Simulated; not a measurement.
# V_C-Ga_C in C (Fd-3m), charge −1, part 2 of 2

One charge state (−1) of a complex in C (Fd-3m), run in a cell of 128 host atoms with 1 site emptied and Ga put on another atom's site.

Plane-wave PAW DFT, PBEsol; relaxation and single points of a defect supercell at fixed charge in a uniform background.

So far: The structure; Relaxing the atoms, PBEsol.

## 3. Single point on the relaxed structure

Level of this step: plane-wave PAW DFT, PBEsol; single point of a charged defect supercell on the structure relaxed with PBEsol; PAW set soft_1.

Defect states can disperse in a cell of this size, so the energy is taken again at a 2×2×2 shifted mesh, on the relaxed structure. This run also reports how far each state near the gap is spread.

The sampling is now a 2×2×2 shifted mesh.

qm1.point/input.yaml

```yaml
crystal:
  checkpoint: "../qm1.relax.run"
  host: checkpoint
total_charge: -1
basis:
  ecutwfc: 420
  xc_grid: 2
hamiltonian:
  xc: pbesol
  pseudopotentials: { kind: paw, paw: { folder: soft_1 }, xc_functional: pbe }
kpoints:
  mp_grid: { grid: [2, 2, 2], shift: [0.5, 0.5, 0.5] }
scf:
  occupations: { method: fermi_dirac, width: 0.01 }
  max_iter: 80
output:
  forces: true
  eigenvalues: true
  charged_corrections:
    epsilon: 5.87
    static_epsilon: 5.87
    defect_position: [0.40625, 0.53125, 0.53125]
  eigenstates: { localisation: true }
  populations: true
  band_densities: [{ bands: [v1, v1] }, { bands: [c1, c1] }]
  write_density: true
  write_potential: true
  volumetric_format: npy
checkpoint:
  read: "../qm1.relax.run"
  write: "../qm1.point.run"
  compress: false
  write_wavefunctions: false
  write_every: 100000
```

Launch:

```sh
> dft run input.yaml --threads 4 --pin off --max-ram 15073MiB --backend cpu --events-out ev --progress --plain --runs-dir out
```

Numbers of over 12 decimals in the logs are rounded to 6 here.

What it wrote:

```text
[...]
crystal.checkpoint: the structure is that of <dir>, a `relax` run, at its step 8: its result, under pbesol at a charge of -1 e; 127 atoms read, 0 with a starting moment; crystal.structure_sha256 for this input is
[...]
Crystal: 127 atoms, lattice volume = 718.100 Å³
Basis set: ecut = 420 eV, 14163 PW (Γ), exchange–correlation on 144×144×144 points (8 copies of the dense FFT grid, shifted against one another)
Bands: 386, of which v1, the nominal top of the filled ones, is band 259 counted from 1 (258 counted from 0)
Symmetry: 1 space group operations
[...]
k-points: 4 of 8 (time reversal used)
[...]
Stability of the state it starts from, as read at its close in the unpolarized treatment: not read negative (Ritz values of 1 − χ₀K, real part plus size of imaginary part, from 0.88 to 1.4, by its mixing steps under no symmetry)
[...]
iter 1 solved again at ethr=2.51e-4 eV; its pass at ethr=3.10e-3 eV (dr2=1.30e0 eV) is discarded
[...]
SCF iter  13: F=-34801.085117 eV  HF=-34801.085117 eV  |F-HF|=5.93e-9  |Δ(HF+E_count)|=   8.10e-9  Δρ=6.98e-7  dr2=6.68e-9  ethr=1.93e-11  ⟨swp⟩=14.8  Hψ=10387  notcnv=0
SCF 1 converged in 13 iterations: F = -34801.085117 eV  dr2 = 6.68e-9
[...]
SCF converged after 13 iterations
Free energy (F): -34801.085117 eV
[...]
Internal energy: -34801.078801 eV  (E = F + TS)
E sigma→0 (E₀):  -34801.081959 eV
Entropy (-TS):   -0.006316 eV (-0.050 meV/atom)
Fermi energy:    15.096938 eV
[...]
--- Forces (eV/Å), atoms counted from 1 ---
  atom   1  C      0.03992571     0.04339587     0.04475058
  atom   2  C     -0.03667358    -0.03716639    -0.03553565
  [... 45 atoms left out ...]
  atom  48  C      0.29444366    -0.03375560    -0.05960054
  [... 4 atoms left out ...]
  atom  53  C     -0.00889024     0.09324148    -0.04267626
  atom  54  Ga     0.00620415     0.07500701    -0.07188726
  atom  55  C     -0.53995306    -0.17231412    -0.14039147
  [... 5 atoms left out ...]
  atom  61  C     -0.37619330    -0.01941305     0.03734119
  [... 16 atoms left out ...]
  atom  78  C      0.53838731     0.13879611     0.16801855
  atom  79  C     -0.29949112     0.06238959     0.03269548
  [... 4 atoms left out ...]
  atom  84  C      0.37583464    -0.04115814     0.02601466
  atom  85  C      0.01378441     0.04078252    -0.08710763
  [... 4 atoms left out ...]
  atom  90  C     -0.25283060     0.03725947     0.06574838
  [... 37 atoms left out ...]
  max |Σ_I F_I| component: 2.41e-6 eV/Å
--- Charged-cell corrections in eV (Makov–Payne, q = -1.000 e, ε = 5.870) ---
[...]
E_corr1          = +0.395605  (monopole, q²α_M/2εL)
[...]
--- Band table (eV) ---
[...]
[... further k-points left out ...]
--- Löwdin populations: 127 sites ---
  site symbol       q [e]
     0      C      3.9922
     1      C      3.9920
  [... 45 atoms left out ...]
    47      C      3.9821
  [... 4 atoms left out ...]
    52      C      4.1870
    53     Ga     12.4917
    54      C      4.1700
  [... 5 atoms left out ...]
    60      C      4.1716
  [... 16 atoms left out ...]
    77      C      4.1700
    78      C      3.9821
  [... 4 atoms left out ...]
    83      C      4.1717
    84      C      4.1870
  [... 4 atoms left out ...]
    89      C      3.9823
  [... 37 atoms left out ...]
  spilling = 0.003246 (of n_electrons = 518.000000)
--- Band densities, each state counted as filled ---
  window                                       electrons  max residual (eV)  cut levels
  bands: [v1, v1]                               2.000000             1.5e-9           0
  bands: [c1, c1]                               2.000000             8.9e-5           0
```

Elapsed: 2.1 min, on 4 threads of Arm Neoverse V2, shared host; peak memory 5.1 GiB.

The column dr2 measures how far the density is from self-consistency, as an energy; F and HF (Harris–Foulkes) agree once it is small.

Under PBEsol at a 2×2×2 shifted mesh the largest force component on this structure is 0.54 eV/Å, so it isn't at rest in these settings.

From eigenstates.tsv, first k-point; energies on the run's zero. The participation number counts the atoms that a state is spread over, of 127; bands count from 0.

```
spin  band  energy (eV)  occupation  participation  largest share on  share
both   253       12.528        2.00          111.5               C61   0.02
both   254       12.979        2.00          110.8               C55   0.02
both   255       13.168        2.00          119.2               C53   0.02
both   256       13.316        2.00           22.7               C53   0.12
both   257       13.512        2.00           18.9               C61   0.10
both   258       15.089        1.38           11.4               C53   0.19
both   259       15.437        0.00           11.8               C55   0.14
both   260       18.059        0.00          113.7               C13   0.01
both   261       18.106        0.00          117.8               C57   0.01
both   262       18.113        0.00          119.0               C43   0.01
both   263       18.122        0.00          114.0               C43   0.01
```

Valence electrons by atom (Löwdin), nearest atoms first, with the excess over far atoms of the same element, which can also hold differences between inequivalent host sites (the log counts sites from 0):

```csv
atom,distance from the centre (Å),electrons,excess
Ga54,0.01,12.492,-
C53,2.02,4.187,0.195
C85,2.02,4.187,0.195
C78,2.02,4.170,0.178
C84,2.03,4.172,0.180
C55,2.03,4.170,0.178
C61,2.04,4.172,0.179
C79,2.65,3.982,-0.010
```

Electrostatic potential energy in the ac plane at fractional y = 0.531, through the centre, with atoms of C and Ga within 0.45 Å of it. With pseudopotentials it is smooth inside the atoms' cores, unlike the true potential.

Values in eV, 13 rows by 16 columns, each cell a mean:
```
-22   7  12  -7 -21   7  12  -8 -22   6  11  -8 -23   6  12  -7
 -7  -9  11  11 -11 -12  11  11 -10 -11  11  11  -9  -9  11  12
-11 -30  -8 -16 -14 -28  -5 -14 -14 -28  -5 -12 -12 -30  -6 -10
-28   4   9  -8 -19   7   9 -16 -27   5   9 -18 -27   4   8 -17
 -6   0  14  15  11   8  10  11  -6  -2  13  11  -6   0  13  11
-12 -35  -2   7  10  11  14   9  -3 -26  -2  -4 -13 -33  -2  -2
-25  -1   2 -23 -16   8  13  13   9  10   6 -28 -24   0   4 -26
 -8   6  14   6 -10   7  11   8   9  14  15   7  -7   6  14   8
-15 -29   4   6 -16 -28   5   7 -10 -20   7   5 -16 -28   4   5
-20  -9  -2 -27 -20 -11  -2 -26 -20 -13  -3 -30 -19  -7  -1 -29
-13   8  13   0 -15   7  13  -1 -16   7  13   0 -12   8  13   1
-15 -20   8  10 -14 -20   8  10 -13 -19   9  10 -13 -20   8  10
-15 -19  -5 -23 -16 -20  -5 -22 -16 -21  -5 -21 -15 -20  -5 -23
```
Columns run along a (10.1 Å; values clipped at the 3rd and 97th percentile), rows up along c (10.1 Å). Atoms in or near the plane, at fractional coordinates: C at (0.00, 0.00), C at (0.06, 0.06), C at (0.00, 0.25), C at (0.06, 0.31), C at (0.00, 0.50), C at (0.07, 0.56), C at (0.00, 0.75), C at (0.07, 0.81), C at (0.25, 0.00), C at (0.31, 0.06), C at (0.25, 0.25), C at (0.31, 0.31), C at (0.25, 0.49), Ga at (0.41, 0.53) and more.

Valence density in the ac plane at fractional y = 0.531, through the centre, with atoms of C and Ga within 0.45 Å of it. It is the smooth field of the valence electrons, not physical close to the nuclei.

Ten steps, logarithmic in the rise over the least value, from '_' (0 e/Å³) to '@' (28 e/Å³), each cell a mean:
```
==--::....::--==--::....----==--::..::----==--::..::::--
----::____..::----::..__..::----::____..::----::____..::
------..____::------..____..--==--..____..------..____..
--------::::::--==----::..::--==----::..::--==----::..::
--======--------======--------======--------======------
==----------====----------====----------====----------==
==--::....::------::....::--==--::....::--==--::..::::--
----::..____..::::::..__..::----::..__..::----::____..::
------..______....::::....::------::____..------..____..
--------::..____..--++++::::--------::..::--==----::..::
--======----::::..--%%@@##--::--------------======------
==--------------::::**@@@@++::..::::--======--------====
==--::..::----==--::::==++==....__....----==--::..::----
----::..__..------::......::::..______..::----::____..::
------..____::--==--..__....::::::______::------..____..
--==----::..::--==----....::------::....::--==----::..::
--======--------======--------====----------======------
==--------======--------========------======--------====
==--::..::----==--::..::----==--::::::----==--::....----
----::____..------::..__..------::..__..::----::____..::
------..____::------..____::------..____..------..____..
--==----::..::--==----::..::--==----::..::--==----::..::
--======--------======--------======--------======------
==--------======--------======--------======--------====
```
Columns run along a (10.1 Å), rows up along c (10.1 Å). Atoms in or near the plane, at fractional coordinates: C at (0.00, 0.00), C at (0.06, 0.06), C at (0.00, 0.25), C at (0.06, 0.31), C at (0.00, 0.50), C at (0.07, 0.56), C at (0.00, 0.75), C at (0.07, 0.81), C at (0.25, 0.00), C at (0.31, 0.06), C at (0.25, 0.25), C at (0.31, 0.31), C at (0.25, 0.49), Ga at (0.41, 0.53) and more.

From the caveats of place-levels on the PBEsol run of this state at a 2×2×2 shifted mesh, each cut to its opening words:

- charge −1: it parts from the run at its places by a charge that spreads by about 1.5 Å along one vector (1.4 Å or more is wide), by its potential at epsilon 5.87, taken [...]

## 4. Outcome

```
charge                                                                 : −1
total moment                                                           : none, the run has no spin polarisation
energy over the lowest state of this charge, uncorrected               : 0.05 eV
energy gained in the first finished relaxation of this state as set up : 15.30 eV, from the randomly displaced start
largest displacement from the ideal sites                              : 0.76 Å
atoms nearest to the centre                                            : Ga 0.01, C 2.02, C 2.02, C 2.02, C 2.03, C 2.03, C 2.04 Å
correction by place-levels, image charge and alignment (PBEsol)        : 0.35 eV
states at the filling edge                                             : filled in part
```

In words: At charge −1 the cell relaxes by 15.30 eV from its start (a figure that depends in part on that start) in its first finished relaxation; after the last one (PBEsol) atoms stand up to 0.76 Å from the ideal sites. place-levels (PBEsol) holds charge −1 at 2 μB (lowest) and 0 μB (0.06 eV over the lowest), and puts (0/−1) at 1.64 eV and (−1/−2) at 2.92 eV above the valence top, with a gap of 4.02 eV. Another run of this charge, with another spin or start, lies 0.05 eV lower under PBEsol at a 2×2×2 shifted mesh, a margin that sampling or further relaxation can turn. The energy fell by 15.295 eV from the randomly displaced start; against the sites as typed, Ga54 ends farthest off, by 0.76 Å, once the mean shift is taken out. Under PBEsol at a 2×2×2 shifted mesh, some levels at the filling edge are filled in part, under a smearing of 0.01 eV. What this leaves open: PBEsol makes the gap too small and tends to spread out bound carriers; force components of up to 0.54 eV/Å remain in a run at the final settings.

[Logs are printed without paths, hosts, clocks, repeated set-up lines and the standing remarks that a program may print on its own settings, such as how far it seeks lower states.]

[Hosts, paths, dates, database ids (printed as entryN), source tags and the programs' standing remarks are cut or masked in the printed files.]

[A defect's name tells the site on which it was built; relaxed atoms can leave that site.]

[For some hosts the program warned that the k-mesh of the response run may be too coarse for force constants and the static dielectric constant; such warnings are not shown here.]
